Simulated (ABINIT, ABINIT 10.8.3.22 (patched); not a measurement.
# A GW run on K2LiAlH6 (Fm-3m) in ABINIT, with inputs changed

Aim: change inputs of a GW run on K2LiAlH6 (Fm-3m) and see what moves.

Main program and level: ABINIT 10.8.3.22 (patched build); LDA and many-body steps on it, plane waves.

**1. Starting point**

Symmetry: Fm-3m, No. 225, cubic system. The conventional cell has a = 7.761 Å, b = 7.761 Å, c = 7.761 Å, α = 90.00°, β = 90.00°, γ = 90.00°. Nearest to K lie 12 H at 2.75 Å. Nearest to Li lie 6 H at 2.11 Å. Nearest to Al lie 6 H at 1.77 Å. Nearest to H lie 1 Al at 1.77 Å and 1 Li at 2.11 Å and 4 H at 2.50 Å and 4 K at 2.75 Å. Farther neighbours are not listed.

The cell and positions are those that the Materials Project relaxed with its own functionals (PBE, PBE+U or r2SCAN), kept fixed.

**2. Screening, 2×2×2 mesh, 54 bands, screening to 87.1 eV**

This step: ABINIT 10.8.3.22 (patched build); RPA screening on LDA, plane waves, norm-conserving pseudopotentials.

The RPA dielectric matrix is built and inverted for each q.

run.abi

```
acell 3*1.0 Angstrom
rprim 
  -0.000000000000 3.880349530400 3.880349530400
  3.880349530400 0.000000000000 3.880349530400
  3.880349530400 3.880349530400 0.000000000000
ntypat 4
znucl 19 3 13 1
natom 10
typat 1 1 2 3 4 4 4 4 4 4
xred 
  0.750000000000 0.750000000000 0.750000000000
  0.250000000000 0.250000000000 0.250000000000
  0.500000000000 0.500000000000 0.500000000000
  0.000000000000 -0.000000000000 -0.000000000000
  0.772107360000 0.227892640000 0.227892640000
  0.772107360000 0.227892640000 0.772107360000
  0.227892640000 0.772107360000 0.772107360000
  0.227892640000 0.772107360000 0.227892640000
  0.227892640000 0.227892640000 0.772107360000
  0.772107360000 0.772107360000 0.227892640000
pp_dirpath "pseudos"
pseudos "K.upf, Li.upf, Al.upf, H.upf"
ecut 33
ngkpt 2 2 2
nshiftk 1
shiftk 0 0 0
kptopt 1
chksymbreak 0
istwfk *1
occopt 1
irdwfk 1
optdriver 3
nband 54
ecuteps 3.2
inclvkb 2
awtr 1
symchi 1
indata_prefix "in"
outdata_prefix "out"
tmpdata_prefix "tmp"
```

The run is started by

```sh
$ abinit run.abi > log
```

What it wrote:

```text
.Version 10.8.3.22 of ABINIT. v10.8.2 released Aug 2026.

 Symmetries : space group Fm -3 m (#225); Bravais cF (face-center cubic)
[... echo of the input left out ...]
== DATASET  1 ==================================================================
-   mpi_nproc: 1, omp_nthreads: -1 (-1 if OMP is not activated)

--- !DatasetInfo
iteration_state: {dtset: 1, }
dimensions: {natom: 10, nkpt: 3, mband: 54, nsppol: 1, nspinor: 1, nspden: 1, mpw: 7144, }
cutoff_energies: {ecut:  33.0, pawecutdg:  -1.0, }
electrons: {nelect:   3.00000000E+01, charge:   0.00000000E+00, occopt:   1.00000000E+00, tsmear:   1.00000000E-02, }

 SCREENING: Calculation of the susceptibility and dielectric matrices

 Based on a program developped by R.W. Godby, V. Olevano, G. Onida, and L. Reining.
 Incorporated in ABINIT by V. Olevano, G.-M. Rignanese, and M. Torrent.
.Using double precision arithmetic ; gwpc =  8

[... cell and pseudopotentials left out ...]
--------------------------------------------------------------------------------

 ==== K-mesh for the wavefunctions ====
 Number of points in the irreducible wedge :     3
[... list of points left out ...]
 Together with 48 symmetry operations and time-reversal symmetry
 yields     8 points in the full Brillouin Zone.

 ==== Q-mesh for the screening function ====
 Number of points in the irreducible wedge :     3
[... list of points left out ...]
 Together with 48 symmetry operations and time-reversal symmetry
 yields     8 points in the full Brillouin Zone.

 setmesh: FFT mesh size selected  =    36x   36x   36
          total number of points  =        46656

 vcoul_init : cutoff-mode = AUXILIARY_FUNCTION
 q-points for optical limit:   1
     1)      0.000010    0.000020    0.000030

- screening: taking advantage of time-reversal symmetry
- Maximum band index for partially occupied states nbvw = 15
- Remaining bands to be divided among processors   nbcw = 39
- Number of bands treated by each node ~39

 Number of electrons calculated from density =   30.0000; Expected =   30.0000
 average of density, n =  0.038044
 r_s =    1.8445
 omega_plasma =   18.8147 [eV]

 calculating chi0 at frequencies [eV] :
  1    0.000000E+00    0.000000E+00
  2    0.000000E+00    1.881467E+01

--------------------------------------------------------------------------------
  q-point number  1        q = ( 0.000000, 0.000000, 0.000000) [r.l.u.]
--------------------------------------------------------------------------------
[... chi0 elements left out ...]
 For q-point:  0.000010 0.000020 0.000030
  dielectric constant =   4.2171
  dielectric constant without local fields =   4.8173

  Average fulfillment of the sum rule on Im[epsilon] for q-point    1 :     46.81  [%]
[... wings left out ...]
  q-point number  2        q = ( 0.500000, 0.000000, 0.000000) [r.l.u.]
--------------------------------------------------------------------------------
[... chi0 elements left out ...]
  Average fulfillment of the sum rule on Im[epsilon] for q-point    2 :     56.77  [%]

 [... 1 further q-points ...]
```

Wall time 17 s (1 MPI rank of Arm Neoverse V1, shared host); peak memory 0.29 GiB.

This step gave:

```yaml
eps_infinity_with_local_fields_on_this_mesh_along_the_program_s_q_direction: 4.217
the_same_without_local_fields: 4.817
plasma_frequency: 18.81 eV
plane_waves_in_the_screening_matrix: 181
```

Local fields lower ε∞ by 12 %. On a Γ-centred mesh this coarse the value itself is usually too large, while a short band sum pulls it down.

**3. Base**

The self-energy is evaluated for the states that the input lists, and the levels follow from it, in one-shot runs by the linearised quasiparticle equation.

This step: G0W0 on LDA, plane waves, norm-conserving pseudopotentials.

Edit run.abi of step 2 so:

```diff
@@ -31,8 +31,17 @@
 irdwfk 1
-optdriver 3
+optdriver 4
 nband 54
+gwcalctyp 0
+ecutsigx 33
+symsigma 1
+nkptgw 2
+kptgw 
+  0.5000000000 0.5000000000 0.0000000000
+  0.0000000000 0.0000000000 0.0000000000
+bdgw 
+  14 18
+  14 19
 ecuteps 3.2
-inclvkb 2
-awtr 1
-symchi 1
+irdscr 1
+ppmodel 1
 indata_prefix "in"
```

The run is started by

```sh
$ abinit run.abi > log
```

What it wrote:

```text
.Version 10.8.3.22 of ABINIT. v10.8.2 released Aug 2026.

 Symmetries : space group Fm -3 m (#225); Bravais cF (face-center cubic)
[... echo of the input left out ...]
== DATASET  1 ==================================================================
-   mpi_nproc: 1, omp_nthreads: -1 (-1 if OMP is not activated)

--- !DatasetInfo
iteration_state: {dtset: 1, }
dimensions: {natom: 10, nkpt: 3, mband: 54, nsppol: 1, nspinor: 1, nspden: 1, mpw: 7144, }
cutoff_energies: {ecut:  33.0, pawecutdg:  -1.0, }
electrons: {nelect:   3.00000000E+01, charge:   0.00000000E+00, occopt:   1.00000000E+00, tsmear:   1.00000000E-02, }

 SIGMA: Calculation of the GW corrections

 Based on a program developped by R.W. Godby, V. Olevano, G. Onida, and L. Reining.
 Incorporated in ABINIT by V. Olevano, G.-M. Rignanese, and M. Torrent.
.Using double precision arithmetic ; gwpc =  8

[... cell and pseudopotentials left out ...]
--------------------------------------------------------------------------------

 ==== K-mesh for the wavefunctions ====
 Number of points in the irreducible wedge :     3
[... list of points left out ...]
 Together with 48 symmetry operations and time-reversal symmetry
 yields     8 points in the full Brillouin Zone.

 ==== Q-mesh for screening function ====
 Number of points in the irreducible wedge :     3
[... list of points left out ...]
 Together with 48 symmetry operations and time-reversal symmetry
 yields     8 points in the full Brillouin Zone.

 vcoul_init : cutoff-mode = AUXILIARY_FUNCTION
 q-points for optical limit:   1
     1)      0.000010    0.000020    0.000030
 setmesh: FFT mesh size selected  =    54x   54x   54
          total number of points  =       157464

 Number of electrons calculated from density =   30.0000; Expected =   30.0000
 average of density, n =  0.038044
 r_s =    1.8445
 omega_plasma =   18.8147 [eV]

 === KS Band Gaps ===
  >>>> For spin  1
   Minimum direct gap =   2.7262 [eV], located at k-point      :   0.0000  0.0000  0.0000
   Fundamental gap    =   2.1545 [eV], Top of valence bands at :   0.5000  0.5000  0.0000
                                       Bottom of conduction at :   0.0000  0.0000  0.0000
 SIGMA fundamental parameters:
 PLASMON POLE MODEL  1
 number of plane-waves for SigmaX                 7119
 number of plane-waves for SigmaC and W            181
 number of plane-waves for wavefunctions          7119
 number of bands                                    54
 number of independent spin polarizations            1
 number of spinorial components                      1
 number of k-points in IBZ                           3
 number of q-points in IBZ                           3
 number of symmetry operations                      48
 number of k-points in BZ                            8
 number of q-points in BZ                            8
 number of frequencies for dSigma/dE                 9
 frequency step for dSigma/dE [eV]                0.25
 number of omega for Sigma on real axis              0
 max omega for Sigma on real axis  [eV]           0.00
 zcut for avoiding poles [eV]                     0.10

 EPSILON^-1 parameters (SCR file):
 dimension of the eps^-1 matrix on file            181
 dimension of the eps^-1 matrix used               181
 number of plane-waves for wavefunctions          7119
 number of bands                                    54
 number of q-points in IBZ                           3
 number of frequencies                               2
 number of real frequencies                          1
 number of imag frequencies                          1

 matrix elements of self-energy operator (all in [eV])

 Perturbative Calculation

--- !SelfEnergy_ee
iteration_state: {dtset: 1, }
kpoint     : [   0.500,    0.500,    0.000, ]
spin       : 1
KS_gap     :    3.368
QP_gap     :    5.555
Delta_QP_KS:    2.186
data: !SigmaeeData |
     Band     E0 <VxcDFT>   SigX SigC(E0)      Z dSigC/dE  Sig(E)    E-E0       E
       14  -0.020 -10.407 -13.655   2.438   0.795  -0.258 -11.051  -0.644  -0.665
       15   2.200 -11.328 -14.264   2.345   0.805  -0.242 -11.804  -0.476   1.724
       16   5.569  -8.666  -3.769  -2.862   0.840  -0.191  -6.956   1.710   7.279
       17   6.928  -8.995  -3.828  -2.920   0.832  -0.202  -7.125   1.870   8.798
       18   6.928  -8.995  -3.828  -2.920   0.832  -0.202  -7.125   1.870   8.798

--- !SelfEnergy_ee
iteration_state: {dtset: 1, }
kpoint     : [   0.000,    0.000,    0.000, ]
spin       : 1
KS_gap     :    2.726
QP_gap     :    4.608
Delta_QP_KS:    1.882
data: !SigmaeeData |
     Band     E0 <VxcDFT>   SigX SigC(E0)      Z dSigC/dE  Sig(E)    E-E0       E
       14   1.629 -10.927 -13.778   2.302   0.805  -0.242 -11.369  -0.442   1.187
       15   1.629 -10.927 -13.778   2.302   0.805  -0.242 -11.369  -0.442   1.187
       16   4.355  -8.665  -4.226  -2.705   0.830  -0.204  -7.225   1.440   5.795
       17   7.342  -8.598  -3.679  -2.954   0.829  -0.206  -6.969   1.629   8.971
       18   7.342  -8.598  -3.679  -2.954   0.829  -0.206  -6.969   1.629   8.971
       19   7.342  -8.598  -3.679  -2.954   0.829  -0.206  -6.969   1.629   8.971

== END DATASET(S) ==============================================================
================================================================================

 -outvars: echo values of variables after computation  --------
           etotal      0.0000000000E+00
            nband          54
             nkpt           3
          spgroup         225
 [... the other variables as echoed above ...]

 Calculation completed.
```

Run time: 9.1 s. Hardware: 1 MPI rank; peak memory 0.3 GiB.

This step gave:

| Property | Result |
| --- | --- |
| G0W0 gap on the points computed | 4.071 eV |
| starting gap on the mesh | 2.154 eV |
| k of the valence top | 0.5, 0.5, 0 |
| k of the conduction bottom | 0, 0, 0 |
| Z at the valence top | 0.805 |
| Z at the conduction bottom | 0.83 |
| least direct G0W0 gap on the computed points | 4.608 eV |

The gap on the mesh goes from 2.15 eV to 4.07 eV, a correction of +1.92 eV.

**4. No symmetry in the self-energy**

Edit run.abi of step 3 so:

```diff
@@ -35,3 +35,3 @@
 ecutsigx 33
-symsigma 1
+symsigma 0
 nkptgw 2
```

The run is started by

```sh
$ abinit run.abi > log
```

What it wrote:

```text
.Version 10.8.3.22 of ABINIT. v10.8.2 released Aug 2026.

 Symmetries : space group Fm -3 m (#225); Bravais cF (face-center cubic)
[... echo of the input left out ...]
== DATASET  1 ==================================================================
-   mpi_nproc: 1, omp_nthreads: -1 (-1 if OMP is not activated)

--- !DatasetInfo
iteration_state: {dtset: 1, }
dimensions: {natom: 10, nkpt: 3, mband: 54, nsppol: 1, nspinor: 1, nspden: 1, mpw: 7144, }
cutoff_energies: {ecut:  33.0, pawecutdg:  -1.0, }
electrons: {nelect:   3.00000000E+01, charge:   0.00000000E+00, occopt:   1.00000000E+00, tsmear:   1.00000000E-02, }

 SIGMA: Calculation of the GW corrections

 Based on a program developped by R.W. Godby, V. Olevano, G. Onida, and L. Reining.
 Incorporated in ABINIT by V. Olevano, G.-M. Rignanese, and M. Torrent.
.Using double precision arithmetic ; gwpc =  8

[... cell and pseudopotentials left out ...]
--------------------------------------------------------------------------------

 ==== K-mesh for the wavefunctions ====
 Number of points in the irreducible wedge :     3
[... list of points left out ...]
 Together with 48 symmetry operations and time-reversal symmetry
 yields     8 points in the full Brillouin Zone.

 ==== Q-mesh for screening function ====
 Number of points in the irreducible wedge :     3
[... list of points left out ...]
 Together with 48 symmetry operations and time-reversal symmetry
 yields     8 points in the full Brillouin Zone.

 vcoul_init : cutoff-mode = AUXILIARY_FUNCTION
 q-points for optical limit:   1
     1)      0.000010    0.000020    0.000030
 setmesh: FFT mesh size selected  =    54x   54x   54
          total number of points  =       157464

 Number of electrons calculated from density =   30.0000; Expected =   30.0000
[...]
number of omega for Sigma on real axis              0
 max omega for Sigma on real axis  [eV]           0.00
 zcut for avoiding poles [eV]                     0.10

 EPSILON^-1 parameters (SCR file):
 dimension of the eps^-1 matrix on file            181
 dimension of the eps^-1 matrix used               181
 number of plane-waves for wavefunctions          7119
 number of bands                                    54
 number of q-points in IBZ                           3
 number of frequencies                               2
 number of real frequencies                          1
 number of imag frequencies                          1

 matrix elements of self-energy operator (all in [eV])

 Perturbative Calculation

--- !SelfEnergy_ee
iteration_state: {dtset: 1, }
kpoint     : [   0.500,    0.500,    0.000, ]
spin       : 1
KS_gap     :    3.368
QP_gap     :    5.555
Delta_QP_KS:    2.186
data: !SigmaeeData |
     Band     E0 <VxcDFT>   SigX SigC(E0)      Z dSigC/dE  Sig(E)    E-E0       E
       14  -0.020 -10.407 -13.655   2.438   0.795  -0.258 -11.051  -0.644  -0.665
       15   2.200 -11.328 -14.264   2.345   0.805  -0.242 -11.804  -0.476   1.724
       16   5.569  -8.666  -3.769  -2.862   0.840  -0.191  -6.956   1.710   7.279
[...]
--- !SelfEnergy_ee
iteration_state: {dtset: 1, }
kpoint     : [   0.000,    0.000,    0.000, ]
spin       : 1
KS_gap     :    2.726
QP_gap     :    4.612
Delta_QP_KS:    1.886
data: !SigmaeeData |
     Band     E0 <VxcDFT>   SigX SigC(E0)      Z dSigC/dE  Sig(E)    E-E0       E
[...]
18   7.342  -8.598  -3.679  -2.956   0.829  -0.206  -6.971   1.627   8.969
       19   7.342  -8.598  -3.679  -2.956   0.829  -0.206  -6.970   1.628   8.970

== END DATASET(S) ==============================================================
================================================================================

 -outvars: echo values of variables after computation  --------
           etotal      0.0000000000E+00
            nband          54
             nkpt           3
          spgroup         225
 [... the other variables as echoed above ...]

 Calculation completed.
```

Run time: 16 s. Hardware: 1 MPI rank; peak memory 0.3 GiB.

This step gave:

```
G0W0 gap on the points computed              : 4.071 eV
starting gap on the mesh                     : 2.154 eV
k of the valence top                         : 0.5, 0.5, 0
k of the conduction bottom                   : 0, 0, 0
Z at the valence top                         : 0.805
Z at the conduction bottom                   : 0.83
least direct G0W0 gap on the computed points : 4.604 eV
```

Against G0W0 in ABINIT (2×2×2 mesh, 54 bands, screening to 87.1 eV, Godby-Needs plasmon pole), the gap moves by +0.000 eV.

**5. Smaller part of the screening matrix**

Edit run.abi of step 4 so:

```diff
@@ -35,3 +35,3 @@
 ecutsigx 33
-symsigma 0
+symsigma 1
 nkptgw 2
@@ -43,3 +43,3 @@
   14 19
-ecuteps 3.2
+ecuteps 0.8
 irdscr 1
```

The run is started by

```sh
$ abinit run.abi > log
```

What it wrote:

```text
.Version 10.8.3.22 of ABINIT. v10.8.2 released Aug 2026.

 Symmetries : space group Fm -3 m (#225); Bravais cF (face-center cubic)
[... echo of the input left out ...]
== DATASET  1 ==================================================================
-   mpi_nproc: 1, omp_nthreads: -1 (-1 if OMP is not activated)

--- !DatasetInfo
iteration_state: {dtset: 1, }
dimensions: {natom: 10, nkpt: 3, mband: 54, nsppol: 1, nspinor: 1, nspden: 1, mpw: 7144, }
cutoff_energies: {ecut:  33.0, pawecutdg:  -1.0, }
electrons: {nelect:   3.00000000E+01, charge:   0.00000000E+00, occopt:   1.00000000E+00, tsmear:   1.00000000E-02, }

 SIGMA: Calculation of the GW corrections

 Based on a program developped by R.W. Godby, V. Olevano, G. Onida, and L. Reining.
 Incorporated in ABINIT by V. Olevano, G.-M. Rignanese, and M. Torrent.
.Using double precision arithmetic ; gwpc =  8

[... cell and pseudopotentials left out ...]
--------------------------------------------------------------------------------

 ==== K-mesh for the wavefunctions ====
 Number of points in the irreducible wedge :     3
[... list of points left out ...]
 Together with 48 symmetry operations and time-reversal symmetry
 yields     8 points in the full Brillouin Zone.

 ==== Q-mesh for screening function ====
 Number of points in the irreducible wedge :     3
[... list of points left out ...]
 Together with 48 symmetry operations and time-reversal symmetry
 yields     8 points in the full Brillouin Zone.

 vcoul_init : cutoff-mode = AUXILIARY_FUNCTION
 q-points for optical limit:   1
     1)      0.000010    0.000020    0.000030
 setmesh: FFT mesh size selected  =    54x   54x   54
          total number of points  =       157464

 Number of electrons calculated from density =   30.0000; Expected =   30.0000
[...]
number of omega for Sigma on real axis              0
 max omega for Sigma on real axis  [eV]           0.00
 zcut for avoiding poles [eV]                     0.10

 EPSILON^-1 parameters (SCR file):
 dimension of the eps^-1 matrix on file            181
 dimension of the eps^-1 matrix used                27
 number of plane-waves for wavefunctions          7119
 number of bands                                    54
 number of q-points in IBZ                           3
 number of frequencies                               2
 number of real frequencies                          1
 number of imag frequencies                          1

 matrix elements of self-energy operator (all in [eV])

 Perturbative Calculation

--- !SelfEnergy_ee
iteration_state: {dtset: 1, }
kpoint     : [   0.500,    0.500,    0.000, ]
spin       : 1
KS_gap     :    3.368
QP_gap     :    5.536
Delta_QP_KS:    2.168
data: !SigmaeeData |
     Band     E0 <VxcDFT>   SigX SigC(E0)      Z dSigC/dE  Sig(E)    E-E0       E
       14  -0.020 -10.407 -13.655   2.362   0.816  -0.226 -11.130  -0.723  -0.743
       15   2.200 -11.328 -14.264   2.274   0.832  -0.202 -11.879  -0.551   1.650
       16   5.569  -8.666  -3.769  -2.978   0.842  -0.187  -7.049   1.617   7.186
[...]
--- !SelfEnergy_ee
iteration_state: {dtset: 1, }
kpoint     : [   0.000,    0.000,    0.000, ]
spin       : 1
KS_gap     :    2.726
QP_gap     :    4.643
Delta_QP_KS:    1.916
data: !SigmaeeData |
     Band     E0 <VxcDFT>   SigX SigC(E0)      Z dSigC/dE  Sig(E)    E-E0       E
[...]
18   7.342  -8.598  -3.679  -3.020   0.833  -0.200  -7.016   1.582   8.924
       19   7.342  -8.598  -3.679  -3.020   0.833  -0.200  -7.016   1.582   8.924

== END DATASET(S) ==============================================================
================================================================================

 -outvars: echo values of variables after computation  --------
           etotal      0.0000000000E+00
            nband          54
             nkpt           3
          spgroup         225
 [... the other variables as echoed above ...]

 Calculation completed.
```

Run time: 5.8 s. Hardware: 1 MPI rank; peak memory 0.29 GiB.

This step gave:

- G0W0 gap on the points computed: 4.094 eV
- starting gap on the mesh: 2.154 eV
- k of the valence top: 0.5, 0.5, 0
- k of the conduction bottom: 0, 0, 0
- Z at the valence top: 0.832
- Z at the conduction bottom: 0.836
- least direct G0W0 gap on the computed points: 4.642 eV

(Part 1 of 2 ends here.)

[Paths, hosts, dates, memory and timing lines, banners, echoed tables and standing remarks are left out of the program output.]

[Logs are printed without paths, hosts, clocks, repeated set-up lines and the standing remarks that a program may print on its own settings, such as how far it seeks lower states.]

[Runs of the session that timed out or met a known fault of the program may be left out.]

[Hosts, paths, dates, database ids (printed as entryN), source tags and the programs' standing remarks are cut or masked in the printed files.]

[G0W0 gaps are taken among the corrected bands and points alone; a level outside them can change the order at an edge.]

[Where the unnamed code stands beside ABINIT at settings called matched, ABINIT's density can come from a denser mesh and the files from another edition; pairs whose starting gaps differed by over 0.03 eV were left out, so agreement reads better than it is.]
